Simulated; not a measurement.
## TaC (Fm-3m) under uniaxial strain along [110]

Wanted: the shifts of the zone-centre modes of TaC (Fm-3m) with strain.

Main program and level: unnamed code; DFT LDA, scalar-relativistic, plane waves, PAW; PAW set soft_1.

The database entry behind the starting cell differs from later determinations by our own check (0.1 to 0.3 % short, probably kX units), so it need not match the best structure at ambient conditions.

### 1. Set-up

It takes space group Fm-3m (No. 225, cubic). Conventional cell: a = 4.446 Å, b = 4.446 Å, c = 4.446 Å, α = 90.00°, β = 90.00°, γ = 90.00°. Nearest to C lie 6 Ta at 2.22 Å. Ta has 6 C at 2.22 Å nearest. Farther neighbours are not listed.

### 2. Bringing the structure to rest

Harmonic phonons are second derivatives at a point where the forces vanish, and they are wanted at zero stress, so atoms and cell are relaxed first.

Contents of input.yaml:

```yaml
crystal:
  lattice:
    - [0.0, 2.223, 2.223]
    - [2.223, 0.0, 2.223]
    - [2.223, 2.223, 0.0]
  atoms:
    - { symbol: C, position: [0.5, 0.5, 0.5] }
    - { symbol: Ta, position: [0.0, 0.0, 0.0] }
kpoints:
  mp_grid: { grid: [16, 16, 16] }
hamiltonian:
  xc: lda
  pseudopotentials: { kind: paw, paw: { folder: soft_1 }, xc_functional: pbe }
scf:
  occupations: { method: gaussian, width: 0.1 }
output:
  forces: true
  stress: true
  eigenvalues: true
  write_density: true
  write_potential: true
  elf: true
  volumetric_format: npy
relax:
  adjacent_minimum: "off"
  f_tol: 0.005
  max_steps: 80
  cell: { stress_tol: 0.05 }
```

Command:

```sh
dft run input.yaml --threads 4 --pin off --max-ram 10240MiB --backend cpu --events-out ev --progress --plain --runs-dir out
```

Numbers of over 12 decimals in the logs are rounded to 6 here.

What it wrote:

```text
Engine: dft, aarch64-unknown-linux-gnu
Pseudopotentials: kind: paw
Pseudopotential: C, paw, valence charge 4, recommended cutoff 420 eV (normal), soft_1/C.paw
Pseudopotential: Ta, paw, valence charge 13, recommended cutoff 420 eV (normal), soft_1/Ta.paw
Functional definition: SPW92
  exchange = slater_x
  correlation = pw_c
Crystal: 2 atoms, lattice volume = 21.971 Å³
Basis set: ecut = 420 eV, 411 PW (Γ)
Bands: 13, of which v1, the nominal top of the filled ones, is band 9 counted from 1 (8 counted from 0)
Symmetry: 48 space group operations
Space group: Fm-3m (ITA 225), of the structure as read, at distance tolerance 2.8e-5 Å
k-points: 145 of 4096
Non-local potential: C, projectors of the file, l = 0: 2, l = 1: 2, l = 2: 1
Non-local potential: Ta, projectors of the file, l = 0: 3, l = 1: 2, l = 2: 2, l = 3: 1
PAW form: soft (Blöchl's): semilocal exchange-correlation on the pseudo side does not see the compensation charge
PAW frozen core: C, regenerated for the run's functional, and the local potential with it (the file was generated under x = pbe(κ = 0.804, μ = 0.219515), c = pbe(β = 0.066725))
PAW frozen core: Ta, regenerated for the run's functional, and the local potential with it (the file was generated under x = pbe(κ = 0.804, μ = 0.219515), c = pbe(β = 0.066725))
PAW one-centre angular grid: C, 110 points (default); XC on 64 Gauss nodes
PAW one-centre angular grid: Ta, 590 points (default); XC on 64 Gauss nodes
Initial density: superposition of atomic densities (chi_scale 0.1, normalization cell, long waves kept (reshape's long-wave potential 0.00 eV rms))
Initial wavefunctions: pseudopotential atomic-orbital guess
Functional: x = slater, c = lda
SCF iter   1: F=—  HF=-9928.614658 eV  |F-HF|=—  |Δ(HF+E_count)|=         —  Δρ=1.06e-1  dr2=3.48e0  ethr=3.10e-3  ⟨swp⟩=5.0  Hψ=9003  notcnv=0
preconditioner: auto → none  [metal: Δε(μ)=0.023 eV  Ē_g=11.019 eV  σ=0.100 eV  W_gap=0.13  n_scr=8 (ndim 8)  ℏωp=23.8 eV  f_vac=0.000  D(μ)=0.82/eV (n_scr^D=8)  sad-step TF]
SCF iter   2: F=—  HF=-9928.159799 eV  |F-HF|=—  |Δ(HF+E_count)|=   4.55e-1  Δρ=7.30e-2  dr2=1.67e0  ethr=3.10e-3  ⟨swp⟩=2.0  Hψ=3402  notcnv=0  defer=52
SCF iter   3: F=—  HF=-9927.723934 eV  |F-HF|=—  |Δ(HF+E_count)|=   4.36e-1  Δρ=4.95e-3  dr2=4.51e-3  ethr=3.10e-3  ⟨swp⟩=2.1  Hψ=3095  notcnv=0  defer=52
SCF iter   4: F=—  HF=-9927.724085 eV  |F-HF|=—  |Δ(HF+E_count)|=   1.51e-4  Δρ=7.45e-4  dr2=3.96e-5  ethr=2.65e-5  ⟨swp⟩=1.7  Hψ=3500  notcnv=0  defer=51
SCF iter   5: F=—  HF=-9927.724154 eV  |F-HF|=—  |Δ(HF+E_count)|=   6.98e-5  Δρ=1.13e-4  dr2=2.02e-6  ethr=2.33e-7  ⟨swp⟩=2.2  Hψ=3080  notcnv=0  defer=51
SCF iter   6: F=—  HF=-9927.724154 eV  |F-HF|=—  |Δ(HF+E_count)|=   8.31e-7  Δρ=4.88e-5  dr2=3.69e-7  ethr=1.19e-8  ⟨swp⟩=2.0  Hψ=3079  notcnv=0  defer=51
SCF iter   7: F=-9927.724153 eV  HF=-9927.724153 eV  |F-HF|=2.32e-8  |Δ(HF+E_count)|=   1.77e-7  Δρ=1.36e-5  dr2=2.92e-8  ethr=5.88e-10  ⟨swp⟩=9.6  Hψ=10999  notcnv=0
SCF 1 converged in 7 iterations: F = -9927.724153 eV  dr2 = 2.92e-8
  greatest PAW one-centre occupation: 0.999 electrons in one spin orbital (limit 2), on the Ta atom at site 1 (counted from 0), in its partial waves of l = 0
relax step   1: F+E_penalty+E_count = -9927.72415346 eV  Δ(F+E_penalty+E_count) = +0.000e0 eV  max|allowed force component| = 7.757e-30 eV/Å  Δτ_max = 0.0000 Å  P = -7.480 GPa  Ω = 21.971 Å³  (7 SCF iters, dr2 threshold 1.00e-7 eV, accepted)
Crystal: 2 atoms, lattice volume = 21.224 Å³
Initial density: handed on by an earlier stage of this run
Initial wavefunctions: those handed on with the density
iter 1 solved again at ethr=7.51e-5 eV; its pass at ethr=3.10e-3 eV (dr2=1.28e-2 eV) is discarded
SCF iter   1: F=—  HF=-9927.735720 eV  |F-HF|=—  |Δ(HF+E_count)|=         —  Δρ=7.02e-3  dr2=1.25e-2  ethr=7.51e-5  ⟨swp⟩=1.0  Hψ=11665  notcnv=0
preconditioner: auto → none  [metal: Δε(μ)=0.043 eV  Ē_g=10.647 eV  σ=0.100 eV  W_gap=0.24  n_scr=8 (ndim 8)  ℏωp=24.2 eV  f_vac=0.000  D(μ)=0.32/eV (n_scr^D=0)]
SCF iter   2: F=—  HF=-9927.732653 eV  |F-HF|=—  |Δ(HF+E_count)|=   3.07e-3  Δρ=2.24e-3  dr2=1.38e-3  ethr=7.38e-5  ⟨swp⟩=2.0  Hψ=2194  notcnv=0
SCF iter   3: F=—  HF=-9927.732281 eV  |F-HF|=—  |Δ(HF+E_count)|=   3.71e-4  Δρ=3.03e-4  dr2=1.53e-5  ethr=8.09e-6  ⟨swp⟩=2.0  Hψ=2237  notcnv=0
SCF iter   4: F=—  HF=-9927.732278 eV  |F-HF|=—  |Δ(HF+E_count)|=   3.61e-6  Δρ=3.67e-5  dr2=1.63e-7  ethr=9.00e-8  ⟨swp⟩=2.1  Hψ=2329  notcnv=0
iter 5 did not close the SCF: its close was put off for the readings that it lacked (scf_convergence_deferred on its scf_iter line)
SCF iter   5: F=-9927.732278 eV  HF=-9927.732278 eV  |F-HF|=2.95e-10  |Δ(HF+E_count)|=  6.71e-10  Δρ=3.41e-6  dr2=1.20e-9  ethr=9.59e-10  ⟨swp⟩=2.3  Hψ=2593  notcnv=0
SCF iter   6: F=-9927.732278 eV  HF=-9927.732278 eV  |F-HF|=3.82e-11  |Δ(HF+E_count)|=  1.96e-10  Δρ=4.22e-7  dr2=3.94e-11  ethr=7.06e-12  ⟨swp⟩=4.4  Hψ=8968  notcnv=0
SCF 2 converged in 6 iterations: F = -9927.732278 eV  dr2 = 3.94e-11
relax step   2: F+E_penalty+E_count = -9927.73227780 eV  Δ(F+E_penalty+E_count) = -8.124e-3 eV  max|allowed force component| = 3.221e-30 eV/Å  Δτ_max = 0.0000 Å  P = +4.789 GPa  Ω = 21.224 Å³  energy of the carried Pulay correction = +1.001e-3 eV  (6 SCF iters, dr2 threshold 2.00e-7 eV, accepted)
Crystal: 2 atoms, lattice volume = 21.509 Å³
iter 1 solved again at ethr=1.21e-5 eV; its pass at ethr=3.10e-3 eV (dr2=2.05e-3 eV) is discarded
SCF iter   1: F=—  HF=-9927.736510 eV  |F-HF|=—  |Δ(HF+E_count)|=         —  Δρ=2.77e-3  dr2=2.00e-3  ethr=1.21e-5  ⟨swp⟩=1.0  Hψ=10450  notcnv=0
preconditioner: auto → none  [metal: Δε(μ)=0.046 eV  Ē_g=10.485 eV  σ=0.100 eV  W_gap=0.25  n_scr=8 (ndim 8)  ℏωp=24.0 eV  f_vac=0.000  D(μ)=0.33/eV (n_scr^D=0)]
SCF iter   2: F=—  HF=-9927.736024 eV  |F-HF|=—  |Δ(HF+E_count)|=   4.87e-4  Δρ=8.90e-4  dr2=2.23e-4  ethr=1.18e-5  ⟨swp⟩=2.0  Hψ=2204  notcnv=0
SCF iter   3: F=—  HF=-9927.735964 eV  |F-HF|=—  |Δ(HF+E_count)|=   5.96e-5  Δρ=1.19e-4  dr2=2.33e-6  ethr=1.31e-6  ⟨swp⟩=2.0  Hψ=2249  notcnv=0
SCF iter   4: F=—  HF=-9927.735965 eV  |F-HF|=—  |Δ(HF+E_count)|=   8.80e-7  Δρ=1.51e-5  dr2=3.06e-8  ethr=1.37e-8  ⟨swp⟩=2.1  Hψ=2376  notcnv=0
iter 5 did not close the SCF: its close was put off for the readings that it lacked (scf_convergence_deferred on its scf_iter line)
SCF iter   5: F=-9927.735965 eV  HF=-9927.735965 eV  |F-HF|=2.36e-11  |Δ(HF+E_count)|=  5.55e-10  Δρ=1.35e-6  dr2=1.60e-10  ethr=1.80e-10  ⟨swp⟩=2.3  Hψ=2607  notcnv=0
SCF iter   6: F=-9927.735965 eV  HF=-9927.735965 eV  |F-HF|=3.64e-12  |Δ(HF+E_count)|=  5.82e-11  Δρ=1.39e-7  dr2=4.35e-12  ethr=1.00e-12  ⟨swp⟩=4.0  Hψ=8567  notcnv=0
SCF 3 converged in 6 iterations: F = -9927.735965 eV  dr2 = 4.35e-12
relax step   3: F+E_penalty+E_count = -9927.73596484 eV  Δ(F+E_penalty+E_count) = -3.687e-3 eV  max|allowed force component| = 2.564e-30 eV/Å  Δτ_max = 0.0000 Å  P = -0.160 GPa  Ω = 21.509 Å³  energy of the carried Pulay correction = +6.146e-4 eV  (6 SCF iters, dr2 threshold 2.00e-7 eV, accepted)
[...]
relax step   4: F+E_penalty+E_count = -9927.73598216 eV  Δ(F+E_penalty+E_count) = -1.733e-5 eV  max|allowed force component| = 2.564e-30 eV/Å  Δτ_max = 0.0000 Å  P = -0.003 GPa  Ω = 21.500 Å³  energy of the carried Pulay correction = +6.272e-4 eV  (6 SCF iters, accepted)
Initial wavefunctions: pseudopotential atomic-orbital guess (no wavefunctions were taken with the density)
iter 1 solved again at ethr=3.38e-8 eV; its pass at ethr=3.10e-3 eV (dr2=5.74e-6 eV) is discarded
SCF iter   1: F=—  HF=-9927.735421 eV  |F-HF|=—  |Δ(HF+E_count)|=         —  Δρ=6.44e-5  dr2=1.33e-7  ethr=3.38e-8  ⟨swp⟩=3.0  Hψ=14395  notcnv=0
preconditioner: auto → none  [metal: Δε(μ)=0.045 eV  Ē_g=10.499 eV  σ=0.100 eV  W_gap=0.25  n_scr=8 (ndim 8)  ℏωp=24.0 eV  f_vac=0.000  D(μ)=0.33/eV (n_scr^D=0)]
SCF iter   2: F=—  HF=-9927.735419 eV  |F-HF|=—  |Δ(HF+E_count)|=   2.27e-6  Δρ=3.14e-5  dr2=2.43e-8  ethr=7.83e-10  ⟨swp⟩=2.1  Hψ=2690  notcnv=0
SCF iter   3: F=—  HF=-9927.735419 eV  |F-HF|=—  |Δ(HF+E_count)|=   2.33e-8  Δρ=2.85e-6  dr2=1.99e-10  ethr=1.43e-10  ⟨swp⟩=2.0  Hψ=2952  notcnv=0
iter 4 did not close the SCF: its close was put off for the readings that it lacked (scf_convergence_deferred on its scf_iter line)
SCF iter   4: F=-9927.735419 eV  HF=-9927.735419 eV  |F-HF|=5.46e-12  |Δ(HF+E_count)|=  2.53e-10  Δρ=1.25e-7  dr2=1.01e-12  ethr=1.17e-12  ⟨swp⟩=1.5  Hψ=2196  notcnv=0
iter 5 did not close the SCF: its close was put off for the readings that it lacked (scf_convergence_deferred on its scf_iter line)
SCF iter   5: F=-9927.735419 eV  HF=-9927.735419 eV  |F-HF|=7.28e-12  |Δ(HF+E_count)|=  1.82e-12  Δρ=2.16e-8  dr2=3.52e-14  ethr=1.00e-12  ⟨swp⟩=1.0  Hψ=1885  notcnv=0
iter 6 did not close the SCF: its close was put off for the readings that it lacked (scf_convergence_deferred on its scf_iter line)
SCF iter   6: F=-9927.735419 eV  HF=-9927.735419 eV  |F-HF|=3.64e-12  |Δ(HF+E_count)|=  3.64e-12  Δρ=1.85e-9  dr2=5.83e-16  ethr=1.00e-12  ⟨swp⟩=1.0  Hψ=1885  notcnv=0
iter 7 did not close the SCF: its close was put off for the readings that it lacked (scf_convergence_deferred on its scf_iter line)
SCF iter   7: F=-9927.735419 eV  HF=-9927.735419 eV  |F-HF|=1.82e-12  |Δ(HF+E_count)|=  1.82e-12  Δρ=2.63e-10  dr2=9.88e-18  ethr=1.00e-12  ⟨swp⟩=1.0  Hψ=1885  notcnv=0
SCF iter   8: F=-9927.735419 eV  HF=-9927.735419 eV  |F-HF|=7.28e-12  |Δ(HF+E_count)|=    0.00e0  Δρ=3.86e-11  dr2=6.83e-20  ethr=1.00e-12  ⟨swp⟩=1.8  Hψ=4727  notcnv=0
SCF 5 converged in 8 iterations: F = -9927.735419 eV  dr2 = 6.83e-20
relax step   5: F+E_penalty+E_count = -9927.73541858 eV  Δ(F+E_penalty+E_count) = +5.636e-4 eV  max|allowed force component| = 3.681e-30 eV/Å  Δτ_max = 0.0000 Å  P = -0.038 GPa  Ω = 21.500 Å³  stress off target by 3.80e-2 GPa  SCF on the basis re-selected at this cell (its energy is not comparable with the rows above)  (8 SCF iters)
basis re-selected at this cell: Δ(F+E_penalty+E_count) = +5.636e-4 eV, ΔP = -0.035 GPa vs the last step (what re-selecting the basis moved, of the pressure what is left beyond the Pulay correction that the steps carried, after the strain that the cell walked since its last selection, with what the two solves' SCF thresholds leave and, on support functions, any second-order correction that the steps lacked; it is no m [...]
SCF converged after 8 iterations
Free energy (F): -9927.735419 eV
Harris-Foulkes:  -9927.735419 eV  (|F-HF|=7.28e-12)
Internal energy: -9927.733780 eV  (E = F + TS)
E sigma→0 (E₀):  -9927.734599 eV
Entropy (-TS):   -0.001639 eV (-0.819 meV/atom)
Fermi energy:    20.118850 eV
--- Per-component energies (eV) ---
  E_band       = -61.156701
  E_kinetic    = 482.742130
  E_local      = -535.250276  (includes V_loc(G=0)·N_el)
  E_nonlocal   = 18.793724
  E_hartree    = 191.595367
  E_xc         = -367.240457
  E_vxc        = -294.441614  (∫ρ·V_xc dr)
  E_paw        = -8150.312961  (= ΣΔE_a)
  E_vpaw       = -116.191521  (= ΣTr[D̂ρ^β])
  E_aug_tail   = 0.000121  (compensation charges beyond the density's cutoff)
  E_ewald      = -1568.383258
  E_core_change = 0.321830  (= ΣΔE_core)
  E_smearing   = -0.001639  (= −TS)
  E_closure    = -0.000000  (closes the sum)
  Σ components = -9927.735419   (vs F -9927.735419, Δ=0.00e0)
--- Forces (eV/Å), atoms counted from 1 ---
  atom   1  C      0.00000000    -0.00000000    -0.00000000
  atom   2  Ta    -0.00000000     0.00000000     0.00000000
  max |Σ_I F_I| component: 3.68e-30 eV/Å
--- Stress (GPa, compression-positive) ---
       -0.038027       0.000000      -0.000000
       -0.000000      -0.038027       0.000000
       -0.000000      -0.000000      -0.038027
  P = ⅓ Tr σ = -0.0380 GPa (-0.380 kbar)
--- Band table (eV; the first three rows and the last of 145) ---
  k-point 0: bands = [... 5 lower, 18.7500, 18.7500, 18.7500, 19.6812, 19.6812, 19.6812, 20.8319, 20.8319]
  k-point 1: bands = [... 5 lower, 18.1603, 18.5112, 18.5112, 19.2818, 19.2818, 20.0436, 21.6960, 21.6960]
  k-point 2: bands = [... 5 lower, 17.1332, 17.6359, 17.6359, 19.4418, 19.4418, 20.4758, 23.0784, 23.0784]
  k-point 144: bands = [... 5 lower, 14.7698, 15.1497, 15.1497, 21.8134, 21.8134, 24.4092, 25.3255, 26.9056]
--- Relaxed structure (4 steps of the walk, 4 accepted, 1 SCFs on fresh bases) ---
  F+E_penalty+E_count = -9927.73541858 eV   max|allowed force component| = 3.681e-30 eV/Å   (the final SCF, on the basis selected at the relaxed cell)
  cell:  # Å, volume = 21.5001 Å³
    - [0, 2.207005, 2.207005]
    - [2.207005, 0, 2.207005]
    - [2.207005, 2.207005, 0]
  atoms:
    - { symbol: C, position: [0.5, 0.5, 0.5] }
    - { symbol: Ta, position: [0, 0, 0] }
```

It took 4.2 s on 4 threads of Arm Neoverse V1, shared host; peak memory 0.4 GiB; 15 s of CPU time.

The steps of the relaxation:

```tsv
step	energy less that of the first step (eV)	largest force component (eV/Å)	pressure (GPa)	volume (Å³)
1	0.0000	0.0000	-7.48	21.97
2	-0.0081	0.0000	4.79	21.22
3	-0.0118	0.0000	-0.16	21.51
4	-0.0118	0.0000	0.00	21.50
5*	-0.0113	0.0000	-0.04	21.50
```

Relaxation steps marked * repeat the geometry before them on a plane-wave basis chosen anew for their cell, so energy and pressure can jump there.

The run keeps the 48 symmetry operations that it works with, so distortions that break them were not tested.

```tsv
conventional cell, symmetrised	before	after	change
a (Å)	4.446	4.414	-0.7 %
b (Å)	4.446	4.414	-0.7 %
c (Å)	4.446	4.414	-0.7 %
volume (Å³/atom)	10.99	10.75	-2.1 %
```

Final coordinates:

```xyz
2
Lattice="0.0000 2.2070 2.2070 2.2070 0.0000 2.2070 2.2070 2.2070 0.0000" Properties=species:S:1:pos:R:3 pbc="T T T"
C     2.2070    2.2070    2.2070
Ta    0.0000    0.0000    0.0000
```

This step gave:

- pressure: -0.03803 GPa
- volume per atom: 10.75 Å³
- gap on the k-mesh: 0 eV

ELF in the ac plane of the conventional cell at fractional y = 0.000, with atoms of C and Ta within 0.2 Å of it. It is the smooth field of the valence electrons, not physical close to the nuclei.

Ten even steps from '0' (0.10) to '9' (0.74), each cell a mean:
```
48737942794496
98426999984269
53124677753124
44332233222344
99731477622589
68943887962797
06945941773792
27944964873794
99842699842699
77531245312467
32223444433223
76225899973147
79627976894388
17737920694594
```
Columns run along a (4.4 Å), rows up along c (4.4 Å), edges of the conventional cell, whose origin can differ from the input's. Atoms in or near the plane, at fractional coordinates: C at (0.50, 0.00), C at (0.00, 0.50), Ta at (0.00, 0.00), Ta at (0.50, 0.50).

Valence density in the ac plane of the conventional cell at fractional y = 0.000, with atoms of C and Ta within 0.2 Å of it. It is the smooth field of the valence electrons, not physical close to the nuclei.

Ten even steps from '_' (0.3 e/Å³) to '@' (4.6 e/Å³), each cell a mean:
```
@@@@==____::----::..__..**@@
##++..____..::::..______--**
::..__________..__________..
______________..____________
....______..==++--________..
--::..__..++@@@@##--____..::
----..__::##@@##@@++....::--
--::..__..**@@@@@@==____::--
::..______--**##++..____..::
..__________..::..__________
..__________________________
++--________......______..==
@@##--____..::--::..__..++@@
##@@++....::------..__::##@@
```
Columns run along a (4.4 Å), rows up along c (4.4 Å), edges of the conventional cell, whose origin can differ from the input's. Atoms in or near the plane, at fractional coordinates: C at (0.50, 0.00), C at (0.00, 0.50), Ta at (0.00, 0.00), Ta at (0.50, 0.50).

Electrostatic potential energy in the ac plane of the conventional cell at fractional y = 0.000, with atoms of C and Ta within 0.2 Å of it. With pseudopotentials it is smooth inside the atoms' cores, unlike the true potential.

Ten even steps from '_' (-48 eV) to '@' (18 eV), each cell a mean:
```
__..==%%@@**::..==%%@@**--__
::==**@@@@@@**++##@@@@%%++--
**##%%@@@@@@@@@@@@@@@@@@%%**
%%@@@@@@@@@@%%%%%%@@@@@@@@@@
##@@@@@@%%**====++##@@@@@@%%
--++@@@@##==....::++%%@@##==
__--##%%**::____..==%%@@++..
..==%%@@**--____..==%%@@**::
++##@@@@%%++--::==**@@@@@@**
@@@@@@@@@@%%****##%%@@@@@@@@
%%%%@@@@@@@@@@%%@@@@@@@@@@%%
==++##@@@@@@%%##@@@@@@%%**==
..::++%%@@##==--++@@@@##==..
__..==%%@@++..__--##%%**::__
```
Columns run along a (4.4 Å; values clipped at the 3rd and 97th percentile), rows up along c (4.4 Å), edges of the conventional cell, whose origin can differ from the input's. Atoms in or near the plane, at fractional coordinates: C at (0.50, 0.00), C at (0.00, 0.50), Ta at (0.00, 0.00), Ta at (0.50, 0.50).

In this step the volume went from 10.99 to 10.75 Å³/atom.

### 3. Tight relaxation

Phonons need small forces and stress, so the relaxation is finished with tight tolerances on 16×16×16 k points.

input.yaml, the sections that differ from step 2:

```yaml
crystal:
  lattice:
    - [0.0, 2.2070045031, 2.2070045031]
    - [2.2070045031, 0.0, 2.2070045031]
    - [2.2070045031, 2.2070045031, 0.0]
  atoms:
    - { symbol: C, position: [0.5, 0.5, 0.5] }
    - { symbol: Ta, position: [0.0, 0.0, 0.0] }
scf:
  occupations: { method: methfessel_paxton, width: 0.2 }
output:
  forces: true
  stress: true
  eigenvalues: true
relax:
  adjacent_minimum: "off"
  f_tol: 0.001
  max_steps: 60
  cell: { stress_tol: 0.01 }
# kpoints, hamiltonian: as in step 2
```

What it wrote:

```text
[...]
Crystal: 2 atoms, lattice volume = 21.500 Å³
Basis set: ecut = 420 eV, 411 PW (Γ)
Bands: 13, of which v1, the nominal top of the filled ones, is band 9 counted from 1 (8 counted from 0)
Symmetry: 48 space group operations
[...]
k-points: 145 of 4096
[...]
k-point 144: bands = [... 5 lower, 14.7728, 15.1528, 15.1528, 21.8173, 21.8173, 24.4136, 25.3304, 26.9110]
--- Relaxed structure (3 steps of the walk, 3 accepted, 1 SCFs on fresh bases) ---
[...]
cell:  # Å, volume = 21.4965 Å³
    - [0, 2.206884, 2.206884]
    - [2.206884, 0, 2.206884]
    - [2.206884, 2.206884, 0]
  atoms:
    - { symbol: C, position: [0.500000, 0.500000, 0.500000] }
    - { symbol: Ta, position: [0, 0, 0] }
[key lines of the parts left out:]
SCF converged after 3 iterations
Free energy (F): -9927.733795 eV
Fermi energy:    20.123755 eV
P = ⅓ Tr σ = 0.0001 GPa (0.001 kbar)
```

Run time: 2.9 s. Hardware: 4 threads; peak memory 0.37 GiB; 10 s of CPU time.

Little changed from the start: no atom moved by 0.005 Å and no cell edge by 0.1 %.

Numbers from this step:

| Property | Result |
| --- | --- |
| pressure | 1.17e-4 GPa |

The forces vanish by symmetry and the pressure is 0.000 GPa, within the tolerances set. The cell now holds 10.75 Å³/atom.

(Continued in part 2 of 2.)

[Logs are printed without paths, hosts, clocks, repeated set-up lines and the standing remarks that a program may print on its own settings, such as how far it seeks lower states.]

[Hosts, paths, dates, database ids (printed as entryN), source tags and the programs' standing remarks are cut or masked in the printed files.]
